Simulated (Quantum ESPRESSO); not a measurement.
# CrCl3: which magnetic order is lowest

A self-consistent run ends on one state, which hangs on the start. Several orders of CrCl3 are started in Quantum ESPRESSO and their energies compared.

Main program and level: Quantum ESPRESSO 7.5; PBEsol; plane waves with GBRV 1.5 PBEsol potentials, no spin-orbit coupling.

## Step 1: Starting point

It takes space group R-3 (No. 148, trigonal). The conventional cell has a = 5.996 Å, b = 5.996 Å, c = 17.885 Å, α = 90.00°, β = 90.00°, γ = 120.00°. Cr has 6 Cl at 2.35 Å nearest. Nearest to Cl lie 2 Cr at 2.35 Å. Farther neighbours and most contacts between anions are not listed.

As a file:

```cif
data_structure
_symmetry_space_group_name_H-M 'P 1'
_symmetry_Int_Tables_number 1
_cell_length_a 6.8940
_cell_length_b 6.8940
_cell_length_c 6.8940
_cell_angle_alpha 51.555
_cell_angle_beta 51.555
_cell_angle_gamma 51.555
_cell_volume 185.63
loop_
_atom_site_label
_atom_site_type_symbol
_atom_site_fract_x
_atom_site_fract_y
_atom_site_fract_z
_atom_site_occupancy
Cr1 Cr 0.33347 0.33347 0.33347 1
Cr2 Cr 0.66653 0.66653 0.66653 1
Cl3 Cl 0.71899 0.07438 0.43065 1
Cl4 Cl 0.92562 0.56935 0.28101 1
Cl5 Cl 0.07438 0.43065 0.71899 1
Cl6 Cl 0.56935 0.28101 0.92562 1
Cl7 Cl 0.28101 0.92562 0.56935 1
Cl8 Cl 0.43065 0.71899 0.07438 1
```

The cell comes from Materials Project 2023-11-01, a database of computed structures, and need not be the stable phase.

## Step 2: Start 1: ferro ++

The signs are those of the starting moments on the seeded atoms, the atoms that are given a moment.

File pw.in:

```
&CONTROL
  calculation = 'scf'
  prefix = 'pwscf'
  outdir = './tmp'
  pseudo_dir = './pseudo'
  disk_io = 'nowf'
/
&SYSTEM
  ibrav = 0
  celldm(1) = 8
  nat = 8
  ntyp = 2
  ecutwfc = 40
  ecutrho = 280
  nbnd = 50
  occupations = 'smearing'
  smearing = 'fd'
  degauss = 0.00367493
  nspin = 2
  starting_magnetization(1) = 0.2143
  starting_magnetization(2) = 0
/
&ELECTRONS
  conv_thr = 1.6d-08
  electron_maxstep = 150
  mixing_beta = 0.3
/
ATOMIC_SPECIES
Cr     51.9961 cr_pbesol_v1.5.uspp.F.UPF
Cl     35.4500 cl_pbesol_v1.4.uspp.F.UPF
CELL_PARAMETERS alat
   0.7081878643461    0.4088724541223    1.4082561263661
  -0.7081878643461    0.4088724541223    1.4082561263661
   0.0000000000000   -0.8177449082446    1.4082561263661
ATOMIC_POSITIONS crystal
Cr      0.3334694100    0.3334694100    0.3334694100
Cr      0.6665305900    0.6665305900    0.6665305900
Cl      0.7189922000    0.0743753200    0.4306540800
Cl      0.9256246800    0.5693459200    0.2810078000
Cl      0.0743753200    0.4306540800    0.7189922000
Cl      0.5693459200    0.2810078000    0.9256246800
Cl      0.2810078000    0.9256246800    0.5693459200
Cl      0.4306540800    0.7189922000    0.0743753200
K_POINTS automatic
4 4 4 0 0 0
```

On the command line:

```
$ OMP_NUM_THREADS=1 mpirun -n 4 pw.x -nk 4 -in pw.in > pw.out
```

What it wrote:

```text
Program PWSCF v.7.5 starts

     Message from routine setup:
     using ibrav=0 with symmetry is DISCOURAGED, use correct ibrav instead

     K-points division:     npool     =       4
     Subspace diagonalization in iterative solution of the eigenvalue problem:

     G-vector sticks info
     --------------------
     sticks:   dense  smooth     PW     G-vecs:    dense   smooth      PW
     Sum        2957    1693    497                99037    42879    6757

     Using Slab Decomposition

     bravais-lattice index     =            0
     lattice parameter (alat)  =       8.0000  a.u.
     unit-cell volume          =    1252.6773 (a.u.)^3
     number of atoms/cell      =            8
     number of atomic types    =            2
     number of electrons       =        70.00
     number of Kohn-Sham states=           50
     kinetic-energy cutoff     =      40.0000  Ry
     charge density cutoff     =     280.0000  Ry
     scf convergence threshold =      1.6E-08
     mixing beta               =       0.3000
     number of iterations used =            8  plain     mixing
     Exchange-correlation= SLA  PW   PSX  PSC
                           (   1   4  10   8   0   0   0)

     celldm(1)=   8.000000  celldm(2)=   0.000000  celldm(3)=   0.000000
     celldm(4)=   0.000000  celldm(5)=   0.000000  celldm(6)=   0.000000

     crystal axes: (cart. coord. in units of alat)
               a(1) = (   0.708188   0.408872   1.408256 )
               a(2) = (  -0.708188   0.408872   1.408256 )
               a(3) = (   0.000000  -0.817745   1.408256 )

     reciprocal axes: (cart. coord. in units 2 pi/alat)
               b(1) = (  0.706027  0.407625  0.236699 )
               b(2) = ( -0.706027  0.407625  0.236699 )
               b(3) = ( -0.000000 -0.815250  0.236699 )

     PseudoPot. # 1 for Cr read from file:
     cr_pbesol_v1.5.uspp.F.UPF
     Pseudo is Ultrasoft + core correction, Zval = 14.0
     Generated by new atomic code, or converted to UPF format
     Using radial grid of  857 points,  6 beta functions with:
                l(1) =   0
                l(2) =   0
                l(3) =   1
                l(4) =   1
                l(5) =   2
                l(6) =   2
     Q(r) pseudized with  8 coefficients,  rinner =    0.950   0.950   0.950
                                                       0.950   0.950

     PseudoPot. # 2 for Cl read from file:
     cl_pbesol_v1.4.uspp.F.UPF
     Pseudo is Ultrasoft + core correction, Zval =  7.0
     Generated by new atomic code, or converted to UPF format
     Using radial grid of  909 points,  6 beta functions with:
                l(1) =   0
                l(2) =   0
                l(3) =   1
                l(4) =   1
                l(5) =   2
                l(6) =   2
     Q(r) pseudized with  8 coefficients,  rinner =    1.300   1.300   1.300
                                                       1.300   1.300

     atomic species   valence    mass     pseudopotential
     Cr               14.00    51.99610     Cr( 1.00)
     Cl                7.00    35.45000     Cl( 1.00)

     Starting magnetic structure
     atomic species   magnetization
     Cr              0.214
     Cl              0.000

      6 Sym. Ops., with inversion, found

   Cartesian axes

     site n.     atom                  positions (alat units)
         1        Cr     tau(   1) = (  -0.0000000   0.0000000   1.4088310  )
         2        Cr     tau(   2) = (  -0.0000000   0.0000000   2.8159374  )
         3        Cl     tau(   3) = (   0.4565099  -0.0277791   1.7237359  )
         4        Cl     tau(   4) = (   0.2523123   0.3814596   2.5010325  )
         5        Cl     tau(   5) = (  -0.2523123  -0.3814596   1.7237359  )
         6        Cl     tau(   6) = (   0.2041976  -0.4092387   2.5010325  )
         7        Cl     tau(   7) = (  -0.4565099   0.0277791   2.5010325  )
         8        Cl     tau(   8) = (  -0.2041976   0.4092387   1.7237359  )

     number of k points=    14  Fermi-Dirac smearing, width (Ry)=  0.0037
                       cart. coord. in units 2pi/alat
        k(    1) = (   0.0000000   0.0000000   0.0000000), wk =   0.0156250
        k(    2) = (  -0.0000000  -0.2038125   0.0591748), wk =   0.0937500
        k(    3) = (   0.0000000   0.4076251  -0.1183497), wk =   0.0468750
        k(    4) = (  -0.1765068  -0.1019063   0.1183497), wk =   0.0937500
        k(    5) = (  -0.1765068   0.5095313  -0.0591748), wk =   0.0937500
        [... 9 further k-points ...]

     Dense  grid:    99037 G-vectors     FFT dimensions: (  72,  72,  72)

     Smooth grid:    42879 G-vectors     FFT dimensions: (  54,  54,  54)

     Check: negative core charge=   -0.000003
     Generating pointlists ...
     new r_m :   0.2291 (alat units)  1.8324 (a.u.) for type    1
     new r_m :   0.2291 (alat units)  1.8324 (a.u.) for type    2

     Initial potential from superposition of free atoms

     starting charge      67.9999, renormalised to      70.0000

     negative rho (up, down):  4.801E-02 4.797E-02
     Starting wfcs are   44 randomized atomic wfcs +    6 random wfcs

     Self-consistent Calculation

     iteration #  1     ecut=    40.00 Ry     beta= 0.30
     Davidson diagonalization with overlap
     ethr =  1.00E-02,  avg # of iterations =  5.6

     Threshold (ethr) on eigenvalues was too large:
     Diagonalizing with lowered threshold

     Davidson diagonalization with overlap
     ethr =  4.99E-04,  avg # of iterations =  2.8

     negative rho (up, down):  4.663E-02 4.749E-02

     total energy              =    -550.59838238 Ry
     estimated scf accuracy    <       0.41295549 Ry

     total magnetization       =     6.00 Bohr mag/cell
     absolute magnetization    =     6.39 Bohr mag/cell

     iteration #  2     ecut=    40.00 Ry     beta= 0.30
     Davidson diagonalization with overlap
     ethr =  5.90E-04,  avg # of iterations =  2.2

     negative rho (up, down):  4.532E-02 4.732E-02

     total energy              =    -550.62236160 Ry
     estimated scf accuracy    <       0.10098291 Ry

     total magnetization       =     6.00 Bohr mag/cell
     absolute magnetization    =     6.55 Bohr mag/cell

     iteration #  3     ecut=    40.00 Ry     beta= 0.30
     Davidson diagonalization with overlap
     ethr =  1.44E-04,  avg # of iterations =  7.9

     negative rho (up, down):  4.464E-02 4.854E-02

     total energy              =    -550.64312095 Ry
     estimated scf accuracy    <       0.04946880 Ry

     total magnetization       =     6.00 Bohr mag/cell
     absolute magnetization    =     6.52 Bohr mag/cell

     [... further iterations left out ...]

     iteration #  9     ecut=    40.00 Ry     beta= 0.30
     Davidson diagonalization with overlap
     ethr =  1.38E-08,  avg # of iterations =  2.0

     negative rho (up, down):  4.400E-02 5.197E-02

     total energy              =    -550.65482558 Ry
     estimated scf accuracy    <       0.00000032 Ry

     total magnetization       =     6.00 Bohr mag/cell
     absolute magnetization    =     6.63 Bohr mag/cell

     iteration # 10     ecut=    40.00 Ry     beta= 0.30
     Davidson diagonalization with overlap
     ethr =  4.51E-10,  avg # of iterations =  3.5

     negative rho (up, down):  4.399E-02 5.197E-02

     total energy              =    -550.65482670 Ry
     estimated scf accuracy    <       0.00000007 Ry

     total magnetization       =     6.00 Bohr mag/cell
     absolute magnetization    =     6.63 Bohr mag/cell

     iteration # 11     ecut=    40.00 Ry     beta= 0.30
     Davidson diagonalization with overlap
     ethr =  1.05E-10,  avg # of iterations =  2.3

     negative rho (up, down):  4.398E-02 5.196E-02

     total energy              =    -550.65482714 Ry
     estimated scf accuracy    <       0.00000007 Ry

     total magnetization       =     6.00 Bohr mag/cell
     absolute magnetization    =     6.63 Bohr mag/cell

     iteration # 12     ecut=    40.00 Ry     beta= 0.30
     Davidson diagonalization with overlap
     ethr =  9.58E-11,  avg # of iterations =  2.0

     negative rho (up, down):  4.398E-02 5.196E-02

     Magnetic moment per site  (integrated on atomic sphere of radius R)
     atom   1 (R=0.229)  charge= 11.7299  magn=  2.6725
     atom   2 (R=0.229)  charge= 11.7299  magn=  2.6725
     atom   3 (R=0.229)  charge=  5.0866  magn= -0.0174
     atom   4 (R=0.229)  charge=  5.0866  magn= -0.0174
     atom   5 (R=0.229)  charge=  5.0866  magn= -0.0174
     atom   6 (R=0.229)  charge=  5.0866  magn= -0.0174
     atom   7 (R=0.229)  charge=  5.0866  magn= -0.0174
     atom   8 (R=0.229)  charge=  5.0866  magn= -0.0174

     End of self-consistent calculation

     [... lines left out ...]
     the Fermi energy is     4.5915 ev

!    total energy              =    -550.65482760 Ry
     estimated scf accuracy    <          6.4E-09 Ry
     smearing contrib. (-TS)   =      -0.00000001 Ry
     internal energy E=F+TS    =    -550.65482759 Ry

     The total energy is F=E-TS. E is the sum of the following terms:
     one-electron contribution =    -381.12841563 Ry
     hartree contribution      =     210.60555237 Ry
     xc contribution           =    -100.57488834 Ry
     ewald contribution        =    -279.55707599 Ry

     total magnetization       =     6.00 Bohr mag/cell
     absolute magnetization    =     6.63 Bohr mag/cell

     convergence has been achieved in  12 iterations

=------------------------------------------------------------------------------=
   JOB DONE.
=------------------------------------------------------------------------------=
```

Run time: 76 s. Hardware: 4 MPI ranks of Intel Xeon Platinum 8488C (Sapphire Rapids), shared host; peak memory 1 GiB; 5 min of CPU time.

Spin moment in the atom's sphere by atom:

```
atom  spin moment in the atom's sphere (μB)
 Cr1                                   2.67
 Cr2                                   2.67
 Cl3                                  -0.02
 Cl4                                  -0.02
 Cl5                                  -0.02
 Cl6                                  -0.02
 Cl7                                  -0.02
 Cl8                                  -0.02
```

Numbers from this step:

| Quantity | Value |
| --- | --- |
| smearing term TS | 1.40e-7 eV |
| magnetization | 6 μB |
| absolute magnetization | 6.627 μB |
| final state | ferromagnetic |

(Continued in part 2 of 2.)

[Logs and program files are shortened in this print: banners, set-up blocks, solver, clock and traceback lines can be left out without a mark of their own.]

[Logs are printed without paths, hosts, clocks, repeated set-up lines and the standing remarks that a program may print on its own settings, such as how far it seeks lower states.]

[Hosts, paths, dates, database ids (printed as entryN), source tags and the programs' standing remarks are cut or masked in the printed files.]

[Where a cell is said to come from a database of computed structures, the database is the Materials Project.]
